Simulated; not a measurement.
# EuFe2P2: easy axis and its convergence

Spin–orbit coupling ties the moments of EuFe2P2 to the lattice. Along which direction, and how strongly?

Program: an electronic-structure code. Level of theory: PBEsol with U = 6 eV on Eu f; plane-wave spin-polarised DFT, collinear, default PAW files, self-consistent single point. Results are calculated unless marked as measured.

## Step 1: Set-up

Symmetry: I4/mmm, No. 139, tetragonal system. Conventional cell: a = 3.776 Å, b = 3.776 Å, c = 10.802 Å, α = 90.00°, β = 90.00°, γ = 90.00°. Nearest to Eu lie 10 P at 3.13 to 3.77 Å and 8 Fe at 3.30 Å and 4 Eu at 3.78 Å. Nearest to Fe lie 4 P at 2.17 Å and 4 Fe at 2.67 Å and 4 Eu at 3.30 Å. Nearest to P lie 4 Fe at 2.17 Å and 5 Eu at 3.13 to 3.77 Å and 9 P at 3.26 to 3.78 Å. Farther neighbours are not listed.

## Step 2: Self-consistent state

The anisotropy is taken about the ferromagnetic state from the start «ferro +++», the lowest with moments of 4 typed orders that finished (1 did not); other orders were not tried. Wavevectors q are in fractions of the reciprocal vectors of the smallest cell of the crystal, not of the conventional one.

Input file input.yaml:

```yaml
crystal:
  lattice:
    - [-1.8879861626, 1.8879861626, 5.4011464988]
    - [1.8879861626, -1.8879861626, 5.4011464988]
    - [1.8879861626, 1.8879861626, -5.4011464988]
  atoms:
    - { symbol: Eu, position: [0.0, 0.0, 0.0], spin: 7.0 }
    - { symbol: Fe, position: [0.75, 0.25, 0.5], spin: 2.8 }
    - { symbol: Fe, position: [0.25, 0.75, 0.5], spin: 2.8 }
    - { symbol: P, position: [0.65069117, 0.65069117, 0.0] }
    - { symbol: P, position: [0.34930883, 0.34930883, 0.0] }
magnetization:
  spin_polarized: true
kpoints:
  mp_grid: { grid: [14, 14, 14] }
hamiltonian:
  xc: pbesol
  hubbard: { sites: [{ species: Eu, l: f, u_eff: 6.0 }] }
scf:
  occupations: { method: fermi_dirac, width: 0.15 }
  lower_state_search: "off"
checkpoint:
  write: ground.run
  compress: false
  write_wavefunctions: false
  write_every: 100000
```

Run with:

```sh
$ dft run input.yaml --threads 4 --pin off --max-ram 8192MiB --backend cpu --events-out ev --progress --plain --runs-dir out
```

Numbers of over 12 decimals in the logs are rounded to 6 here.

Log:

```text
basis.fft_grid_basis auto: the FFT boxes are laid along the combinations [[1, 0, 1], [0, 1, 1], [0, 0, 1]] of the cell's own vectors, 3.776, 3.776 and 6.025 Å long. The dense box has 27×27×45 points. Along the cell's own vectors, as sized, it would have 45×45×45, 2.78 times as many. Of the 16 symmetry operations that the crystal satisfies within crystal.symmetry.tolerance (time reversal apart; of a slab, those that k [...]
Eu: projections on atomic orbitals take those of the free atom [Kr 4d10] 4f7 5s2 5p6 5d0 6s2, of charge +0.00 (hamiltonian.pseudopotentials.projection_atoms); the dataset's partial waves leave at most 1.0e-3 of an orbital's norm unspanned inside its sphere
Fe: projections on atomic orbitals take those of the free atom [Ne] 3s2 3p6 3d6 4s2, of charge +0.00 (hamiltonian.pseudopotentials.projection_atoms); the dataset's partial waves leave at most 1.1e-6 of an orbital's norm unspanned inside its sphere
P: projections on atomic orbitals take those of the free atom [Ne] 3s2 3p3, of charge +0.00 (hamiltonian.pseudopotentials.projection_atoms); the dataset's partial waves leave at most 1.0e-7 of an orbital's norm unspanned inside its sphere
band count auto-derived: 44, from the close of a first SCF at 43 (N_el = 59.0; filled up to band 30; 43 by the electrons, moments and atoms)
Engine: dft, aarch64-unknown-linux-gnu
Pseudopotentials: kind: paw
Pseudopotential: Eu, paw, valence charge 17, recommended cutoff 420 eV (normal), Eu.paw
Pseudopotential: Fe, paw, valence charge 16, recommended cutoff 420 eV (normal), Fe.paw
Pseudopotential: P, paw, valence charge 5, recommended cutoff 420 eV (normal), P.paw
Functional definition: PBEsol
  exchange = pbesol_x
  correlation = pbesol_c
Crystal: 5 atoms, lattice volume = 77.009 Å³
Basis set: ecut = 420 eV, 1487 PW (Γ), FFT grids on a1+a3, a2+a3, a3
Bands: 43, of which v1, the nominal top of the filled ones, is band 30 counted from 1 (29 counted from 0)
Symmetry: 16 space group operations
Space group: I4/mmm (ITA 139), of the structure as read, at distance tolerance 4.3e-5 Å
Magnetic group: BNS 139.531 (UNI 1191), of the structure as read, at distance tolerance 4.3e-5 Å
k-points: 244 of 2744
Non-local potential: Eu, projectors of the file, l = 0: 3, l = 1: 2, l = 2: 2, l = 3: 3
Non-local potential: Fe, projectors of the file, l = 0: 3, l = 1: 2, l = 2: 3, l = 3: 1
Non-local potential: P, projectors of the file, l = 0: 2, l = 1: 2, l = 2: 2
PAW form: soft (Blöchl's): semilocal exchange-correlation on the pseudo side does not see the compensation charge
PAW frozen core: Eu, regenerated for the run's functional, and the local potential with it (the file was generated under x = pbe(κ = 0.804, μ = 0.219515), c = pbe(β = 0.066725))
PAW frozen core: Fe, regenerated for the run's functional, and the local potential with it (the file was generated under x = pbe(κ = 0.804, μ = 0.219515), c = pbe(β = 0.066725))
PAW frozen core: P, regenerated for the run's functional, and the local potential with it (the file was generated under x = pbe(κ = 0.804, μ = 0.219515), c = pbe(β = 0.066725))
PAW one-centre angular grid: Eu, 590 points (default); XC on 64 Gauss nodes
PAW one-centre angular grid: Fe, 590 points (default); XC on 64 Gauss nodes
PAW one-centre angular grid: P, 110 points (default); XC on 64 Gauss nodes
Initial density: superposition of atomic densities (chi_scale 0.1, normalization cell)
Starting moments: Σ|m| = 12.6 μB on 3 of 5 sites
Initial wavefunctions: pseudopotential atomic-orbital guess
Functional: x = pbesol(κ = 0.804, μ = 0.123457), c = pbesol(β = 0.046)
SCF iter   1: F=—  HF=-19044.258028 eV  |F-HF|=—  |Δ(HF+E_count)|=         —  Δρ=2.34e-1 (↑2.34e-1 ↓1.99e-1)  dr2=7.00e0  dr2_m=3.24e1  M=9.939 μB ∫|m|=10.312 μB  β_m=0.30  ethr=3.10e-3  ⟨swp⟩=6.5  Hψ=84345  notcnv=0  defer=8
[...]
E_vpaw       = -832.596678  (= ΣTr[D̂ρ^β])
  E_aug_tail   = 0.001791  (compensation charges beyond the density's cutoff)
  E_ewald      = -6163.556862
  E_core_change = 1.037427  (= ΣΔE_core)
  E_smearing   = -0.210081  (= −TS)
  E_closure    = 0.000000  (closes the sum)
  Σ components = -19046.872381   (vs F -19046.872381, Δ=0.00e0)
--- Band table (eV; the first three rows and the last of 488) ---
  k-point 0 ↑: bands = [... 26 lower, 12.8559, 12.8559, 13.6855, 13.9356, 14.0581, 14.3057, 14.3057, 14.6590, ... 9 higher]
  k-point 1 ↑: bands = [... 26 lower, 12.8338, 12.8378, 13.7505, 13.8394, 14.0018, 14.2134, 14.2535, 14.6782, ... 9 higher]
  k-point 2 ↑: bands = [... 26 lower, 12.7931, 12.8330, 13.6804, 13.8536, 13.8717, 13.9804, 14.0735, 14.7263, ... 9 higher]
  k-point 243 ↓: bands = [... 26 lower, 15.0912, 15.5059, 16.4132, 17.7063, 17.7063, 18.7844, 19.8459, 20.1890, ... 9 higher]
Bands: 44, of which v1, the nominal top of the filled ones, is band 30 counted from 1 (29 counted from 0)
Initial density: handed on by an earlier stage of this run
Starting moments: Σ|m| = 12.6 μB on 3 of 5 sites; this step starts from the density that it was given
iter 1 solved again at ethr=7.75e-7 eV; its pass at ethr=3.10e-3 eV (dr2=4.57e-4 eV) is discarded
SCF iter   1: F=—  HF=-19046.872381 eV  |F-HF|=—  |Δ(HF+E_count)|=         —  Δρ=3.79e-6 (↑3.79e-6 ↓3.04e-6)  dr2=4.51e-8  dr2_m=4.03e-10  M=6.975 μB ∫|m|=7.257 μB  β_m=0.30  ethr=7.75e-7  ⟨swp⟩=3.5  Hψ=152213  notcnv=0
eigensolver tolerance schedule: the retry pair's looser diagonalisation over-reported the residual by 10143.33 of it (diagonalisation noise at an unbounded share of the residual, at the tolerance the schedule requests for it); recorded, not acted on — ethr = c·dr2/N_el stays at c = 1.0e-1
preconditioner: auto → Kerker (q_TF=auto, 2.610 Å⁻¹)  [metal: Δε(μ)=0.005 eV  Ē_g=10.705 eV  σ=0.150 eV  W_gap=0.01  n_scr=24 (ndim 8)  ℏωp=27.1 eV  f_vac=0.000  D(μ)=2.68/eV (n_scr^D=24)]
spin=Collinear: Kerker preconditioning applied to the charge; magnetization (m = ρ↑ − ρ↓) channel mixes plain (no charge-response kernel on spin).
SCF iter   2: F=—  HF=-19046.872381 eV  |F-HF|=—  |Δ(HF+E_count)|=   4.55e-7  Δρ=3.30e-6 (↑2.92e-6 ↓3.30e-6)  dr2=2.65e-8  dr2_m=2.50e-10  M=6.975 μB ∫|m|=7.257 μB  β_m=0.25  ethr=7.64e-11  ⟨swp⟩=8.5  Hψ=96615  notcnv=0
SCF iter   3: F=-19046.872381 eV  HF=-19046.872381 eV  |F-HF|=4.42e-9  |Δ(HF+E_count)|=   1.83e-9  Δρ=1.42e-6 (↑9.51e-7 ↓1.42e-6)  dr2=8.54e-9  dr2_m=1.52e-10  M=6.975 μB ∫|m|=7.257 μB  ethr=4.50e-11  ⟨swp⟩=1.3  Hψ=46235  notcnv=0
SCF 2 converged in 3 iterations: F = -19046.872381 eV  dr2 = 8.54e-9
SCF converged after 24 iterations (21 of them on 43 bands)
Magnetization: 6.9748 μB (32.9874 up, 26.0126 down)
Absolute magnetization: 7.2574 μB (∫|ρ↑−ρ↓|, with the PAW one-centre terms)
Spin contamination: 0.2317 ħ² per cell (⟨S²⟩ above its minimum at these occupations)
Per-site moments (μB) at R_I (Å): [(6.874565, 1.289928), (-0.043232, 0.895734), (-0.043232, 0.895734), (-0.018570, 0.895734), (-0.018570, 0.895734)]
Free energy (F): -19046.872381 eV
Harris-Foulkes:  -19046.872381 eV  (|F-HF|=4.42e-9)
Internal energy: -19046.662296 eV  (E = F + TS)
E sigma→0 (E₀):  -19046.767338 eV
Entropy (-TS):   -0.210085 eV (-42.017 meV/atom)
Fermi energy:    14.534076 eV
--- Per-component energies (eV) ---
  E_band       = -430.395148
  E_kinetic    = 1219.752988
  E_local      = -7815.363192  (includes V_loc(G=0)·N_el)
  E_nonlocal   = 976.501108
  E_hartree    = 3339.870403
  E_xc         = -540.852586
  E_vxc        = -638.130126  (∫ρ·V_xc dr)
  E_hubbard    = 0.266564  (on-site DFT+U / exact-exchange correction)
  E_vhub       = -20.303889  (the Hubbard potential's part of the band-sum identity)
  E_paw        = -10064.319937  (= ΣΔE_a)
  E_vpaw       = -832.595149  (= ΣTr[D̂ρ^β])
  E_aug_tail   = 0.001791  (compensation charges beyond the density's cutoff)
  E_ewald      = -6163.556862
  E_core_change = 1.037427  (= ΣΔE_core)
  E_smearing   = -0.210085  (= −TS)
  E_closure    = 0.000000  (closes the sum)
  Σ components = -19046.872381   (vs F -19046.872381, Δ=0.00e0)
--- Band table (eV; the first three rows and the last of 488) ---
  k-point 0 ↑: bands = [... 26 lower, 12.8558, 12.8558, 13.6856, 13.9357, 14.0581, 14.3057, 14.3057, 14.6590, ... 10 higher]
  k-point 1 ↑: bands = [... 26 lower, 12.8337, 12.8377, 13.7505, 13.8395, 14.0018, 14.2134, 14.2536, 14.6782, ... 10 higher]
  k-point 2 ↑: bands = [... 26 lower, 12.7930, 12.8329, 13.6805, 13.8536, 13.8717, 13.9805, 14.0735, 14.7263, ... 10 higher]
  k-point 243 ↓: bands = [... 26 lower, 15.0913, 15.5059, 16.4132, 17.7063, 17.7063, 18.7844, 19.8459, 20.1890, ... 10 higher]
Occupation matrices written to <dir>
```

Run time: 71 s. Hardware: 4 threads of Arm Neoverse V1, shared host; peak memory 1.5 GiB.

Reading the cycles: dr2 is the Hartree energy of the density residual (eV), the measure of convergence; HF is the Harris–Foulkes estimate of the energy, which meets the free energy F at convergence.

Site moment by atom:

```csv
atom,site moment (μB)
Eu1,6.87
Fe2,-0.04
Fe3,-0.04
P4,-0.02
P5,-0.02
```

## Step 3: Anisotropy on a 10×10×10 mesh

Without spin–orbit coupling the computed energy does not depend on the moments' direction. This run adds it in second variation and turns the moments along several directions.

input.yaml, the sections that differ from step 2:

```yaml
crystal:
  lattice:
    - [-1.8879861626, 1.8879861626, 5.4011464988]
    - [1.8879861626, -1.8879861626, 5.4011464988]
    - [1.8879861626, 1.8879861626, -5.4011464988]
  atoms:
    - { symbol: Eu, position: [0.0, 0.0, 0.0], spin: 6.9 }
    - { symbol: Fe, position: [0.75, 0.25, 0.5] }
    - { symbol: Fe, position: [0.25, 0.75, 0.5] }
    - { symbol: P, position: [0.65069117, 0.65069117, 0.0] }
    - { symbol: P, position: [0.34930883, 0.34930883, 0.0] }
output:
  eigenstates:
    nscf_kmesh: { grid: [10, 10, 10] }
    top_band: c90
    magnetocrystalline_anisotropy: {}
checkpoint:
  read: ground.run
# magnetization, kpoints, hamiltonian, scf: as in step 2
```

Log:

```text
Warning: checkpoint.read: spin seed differs: saved …, current …; the loaded state replaces the seed-built initial guess (but the starting_ns of a DFT+U solve that opens without the state's occupation matrices), so the run may converge into the producing seed's basin, or, where the symmetry group that follows from this deck's starting moments and starting_ns does not hold the saved magnetisation, lose that magnetisation at its first build. Where atoms have moved since the state was saved, this difference can also decide whether moments are moved with them. A self-consistent run of this deck without the state starts from its starting moments and, under a DFT+U term, its starting_ns
[...]
band count auto-derived: 41 (N_el = 59.0; filled up to band 30; 40 by the electrons, moments and atoms)
[...]
Crystal: 5 atoms, lattice volume = 77.009 Å³
Basis set: ecut = 420 eV, 1487 PW (Γ), FFT grids on a1+a3, a2+a3, a3
Bands: 41, of which v1, the nominal top of the filled ones, is band 30 counted from 1 (29 counted from 0)
Symmetry: 16 space group operations
[...]
k-points: 244 of 2744
[...]
Stability of the state it starts from, as read at its close in the collinear treatment: not read negative (Ritz values of 1 − χ₀K, real part plus size of imaginary part, from 0.41 to 0.42, by the mixing steps of its first SCF, on fewer bands, under the symmetry group of the SCF that read it); its run was given moments
[...]
SCF iter   3: F=-19046.872381 eV  HF=-19046.872381 eV  |F-HF|=1.16e-8  |Δ(HF+E_count)|=  3.64e-11  Δρ=1.78e-6 (↑1.78e-6 ↓1.48e-6)  dr2=1.24e-8  dr2_m=4.51e-11  M=6.975 μB ∫|m|=7.257 μB  ethr=1.25e-11  ⟨swp⟩=1.4  Hψ=51212  notcnv=0
SCF 1 converged in 3 iterations: F = -19046.872381 eV  dr2 = 1.24e-8
[...]
NSCF: frozen V_eff on 102 k-points
Magnetocrystalline anisotropy: 0 of 102 k-points coupled
Magnetocrystalline anisotropy: 64 of 102 k-points coupled
Magnetocrystalline anisotropy: 102 of 102 k-points coupled
WARN: output.eigenstates.magnetocrystalline_anisotropy: its error can be most of it. The directions' energies differ by 2.12e-4 eV, and taking the induced magnetisation to first order in the spin–orbit coupling leaves an estimated error of 1.26e-4 eV. Compare self-consistent runs with magnetization.spin_orbit
SCF converged after 3 iterations
Magnetization: 6.9748 μB (32.9874 up, 26.0126 down)
Absolute magnetization: 7.2574 μB (∫|ρ↑−ρ↓|, with the PAW one-centre terms)
[...]
Per-site moments (μB) at R_I (Å): [(6.874567, 1.289928), (-0.043230, 0.895734), (-0.043230, 0.895734), (-0.018571, 0.895734), (-0.018571, 0.895734)]
Free energy (F): -19046.872381 eV
[...]
Internal energy: -19046.662298 eV  (E = F + TS)
E sigma→0 (E₀):  -19046.767339 eV
Entropy (-TS):   -0.210083 eV (-42.017 meV/atom)
Fermi energy:    14.534054 eV
[...]
--- Band table (eV; the first three rows and the last of 488) ---
  k-point 0 ↑: bands = [... 26 lower, 12.8558, 12.8558, 13.6856, 13.9356, 14.0581, 14.3057, 14.3057, 14.6589, ... 7 higher]
  k-point 1 ↑: bands = [... 26 lower, 12.8337, 12.8377, 13.7505, 13.8394, 14.0018, 14.2134, 14.2536, 14.6782, ... 7 higher]
  k-point 2 ↑: bands = [... 26 lower, 12.7930, 12.8329, 13.6804, 13.8536, 13.8717, 13.9804, 14.0735, 14.7263, ... 7 higher]
  k-point 243 ↓: bands = [... 26 lower, 15.0912, 15.5059, 16.4132, 17.7063, 17.7063, 18.7844, 19.8459, 20.1890, ... 7 higher]
Occupation matrices written to <dir>
```

Run time: 90 s. Hardware: 4 threads; peak memory 1.5 GiB; 5.8 min of CPU time.

Numbers from this step:

- free energy: -19046.8724 eV
- magnetization: 6.975 μB
- symmetry operations: 16
- final state: ferromagnetic
- electrons in the Hubbard shells: 6.946 electrons
- kernel scale: 1.006
- Goldstone residual: 0.007402
- uniaxial constants K1, K2: 0.1539, 0.05027 meV
- K1, K2 by tetrahedra: 0.1847, 0.07017 meV

Force theorem, second variation; meV a cell from the first direction. Anisotropy, by row:

```csv
x,y,z,energy (meV),energy tetrahedra (meV),beyond first order (meV),spread (meV),spread tetrahedra (meV),on atom Eu1 (meV),on atom Fe2 (meV),on atom Fe3 (meV),on atom P4 (meV),on atom P5 (meV)
0,0,1,0,0,0.1265,0,0,0,0,0,0,0
-0.7071,0.7071,0,0.1963,0.2472,0.1157,0.03107,0.1705,0.1506,-0.001735,-0.001735,0.006119,0.006119
-1,0,0,0.212,0.2626,0.1143,0.02707,0.1683,0.1738,-0.001382,-0.001382,0.005935,0.005935
-0.5,0.5,0.7071,0.08755,0.108,0.1078,0.01573,0.08786,0.05895,-5.27e-4,-5.27e-4,0.003115,0.003115
```

Energies count from the first direction. The columns «spread» are the scatter between sub-meshes. A cell here is the cell of the run, with 5 atoms. «Beyond first order» is the run's estimate of what its approximation leaves out. The last columns give the parts found on single atoms, which need not add up to the whole.

The directions spread over 0.212 meV a cell, the easiest of those tried, (0.00, 0.00, 1.00), lying 0° from the conventional c axis. The largest of the run's measures of uncertainty (scatter between sub-meshes where computed, gap between the sums, terms beyond first order) is 0.171 meV.

## Step 4: Anisotropy on a 20×20×20 mesh

Differences of this size are sensitive to the sampling, so the pass is repeated on another mesh.

input.yaml, as its differences from that of step 3:

```diff
@@ -23,3 +23,3 @@
   eigenstates:
-    nscf_kmesh: { grid: [10, 10, 10] }
+    nscf_kmesh: { grid: [20, 20, 20] }
     top_band: c90
```

Log:

```text
[...]
Crystal: 5 atoms, lattice volume = 77.009 Å³
Basis set: ecut = 420 eV, 1487 PW (Γ), FFT grids on a1+a3, a2+a3, a3
Bands: 41, of which v1, the nominal top of the filled ones, is band 30 counted from 1 (29 counted from 0)
Symmetry: 16 space group operations
[...]
k-points: 244 of 2744
[...]
SCF iter   3: F=-19046.872381 eV  HF=-19046.872381 eV  |F-HF|=1.16e-8  |Δ(HF+E_count)|=  3.64e-11  Δρ=1.78e-6 (↑1.78e-6 ↓1.48e-6)  dr2=1.24e-8  dr2_m=4.51e-11  M=6.975 μB ∫|m|=7.257 μB  ethr=1.25e-11  ⟨swp⟩=1.4  Hψ=51212  notcnv=0
SCF 1 converged in 3 iterations: F = -19046.872381 eV  dr2 = 1.24e-8
[...]
Magnetocrystalline anisotropy: 0 of 641 k-points coupled
Magnetocrystalline anisotropy: 64 of 641 k-points coupled
[...]
Magnetocrystalline anisotropy: 641 of 641 k-points coupled
[...]
SCF converged after 3 iterations
Magnetization: 6.9748 μB (32.9874 up, 26.0126 down)
Absolute magnetization: 7.2574 μB (∫|ρ↑−ρ↓|, with the PAW one-centre terms)
[...]
Per-site moments (μB) at R_I (Å): [(6.874567, 1.289928), (-0.043230, 0.895734), (-0.043230, 0.895734), (-0.018571, 0.895734), (-0.018571, 0.895734)]
Free energy (F): -19046.872381 eV
[...]
Internal energy: -19046.662298 eV  (E = F + TS)
E sigma→0 (E₀):  -19046.767339 eV
Entropy (-TS):   -0.210083 eV (-42.017 meV/atom)
Fermi energy:    14.534054 eV
[...]
--- Band table (eV; the first three rows and the last of 488) ---
  k-point 0 ↑: bands = [... 26 lower, 12.8558, 12.8558, 13.6856, 13.9356, 14.0581, 14.3057, 14.3057, 14.6589, ... 7 higher]
  k-point 1 ↑: bands = [... 26 lower, 12.8337, 12.8377, 13.7505, 13.8394, 14.0018, 14.2134, 14.2536, 14.6782, ... 7 higher]
  k-point 2 ↑: bands = [... 26 lower, 12.7930, 12.8329, 13.6804, 13.8536, 13.8717, 13.9804, 14.0735, 14.7263, ... 7 higher]
  k-point 243 ↓: bands = [... 26 lower, 15.0912, 15.5059, 16.4132, 17.7063, 17.7063, 18.7844, 19.8459, 20.1890, ... 7 higher]
Occupation matrices written to <dir>
```

The job ended after 4.9 min (4 threads; peak memory 3.4 GiB; 19 min of CPU time).

This step gave:

| Item | Value |
| --- | --- |
| free energy | -19046.8724 eV |
| magnetization | 6.975 μB |
| symmetry operations | 16 |
| final state | ferromagnetic |
| electrons in the Hubbard shells | 6.946 electrons |
| kernel scale | 1.006 |
| Goldstone residual | 0.007410 |
| uniaxial constants K1, K2 | 0.1534, 0.05019 meV |
| K1, K2 by tetrahedra | 0.1834, 0.04690 meV |

Force theorem, second variation; meV a cell from the first direction. Anisotropy, by row:

```csv
x,y,z,energy (meV),energy tetrahedra (meV),beyond first order (meV),spread (meV),spread tetrahedra (meV),on atom Eu1 (meV),on atom Fe2 (meV),on atom Fe3 (meV),on atom P4 (meV),on atom P5 (meV)
0,0,1,0,0,0.1266,0,0,0,0,0,0,0
-0.7071,0.7071,0,0.1958,0.2231,0.1157,9.41e-4,0.04158,0.1501,-0.001746,-0.001746,0.006125,0.006125
-1,0,0,0.2115,0.2375,0.1143,0.00119,0.04406,0.1732,-0.00139,-0.00139,0.005941,0.005941
-0.5,0.5,0.7071,0.0873,0.1016,0.1078,5.40e-4,0.02066,0.05871,-5.34e-4,-5.34e-4,0.003118,0.003118
```

The directions spread over 0.211 meV a cell, the easiest of those tried, (0.00, 0.00, 1.00), lying 0° from the conventional c axis. The largest of the run's measures of uncertainty (scatter between sub-meshes where computed, gap between the sums, terms beyond first order) is 0.127 meV.

## Step 5: Convergence

```csv
mesh,range of energies (meV a cell),"easiest, from c (°)",time
10×10×10,0.212,0,90 s
20×20×20,0.211,0,4.9 min
```

## Step 6: Summary of results

- spread of the directions' energies: 0.211 meV a cell
- largest measure of uncertainty: 0.127 meV

What this shows: The easy direction is not determined: the directions spread over 0.211 meV a cell, while its error estimate, its scatter between sub-meshes or the gap between its two sums reaches 0.127 meV. Between the last two meshes the direction of the smeared sum stays and the size goes from 0.212 to 0.211 meV.

What this leaves open: The dipole–dipole energy is not included. The cell is a computed entry of a database, at its computed volume; whether it is the phase that this substance takes at low temperature was not checked, so the results belong to this structure alone. The program's own search for lower states was off in the run that this rests on. The 4f shell is half filled, so it carries no orbital moment to first order.

[Logs and program files are shortened in this print: banners, set-up blocks, solver, clock and traceback lines can be left out without a mark of their own.]

[Logs are printed without paths, hosts, clocks, repeated set-up lines and the standing remarks that a program may print on its own settings, such as how far it seeks lower states.]

[Hosts, paths, dates, database ids (printed as entryN), source tags and the programs' standing remarks are cut or masked in the printed files.]

[Where a cell is said to come from a database of computed structures, the database is the Materials Project.]
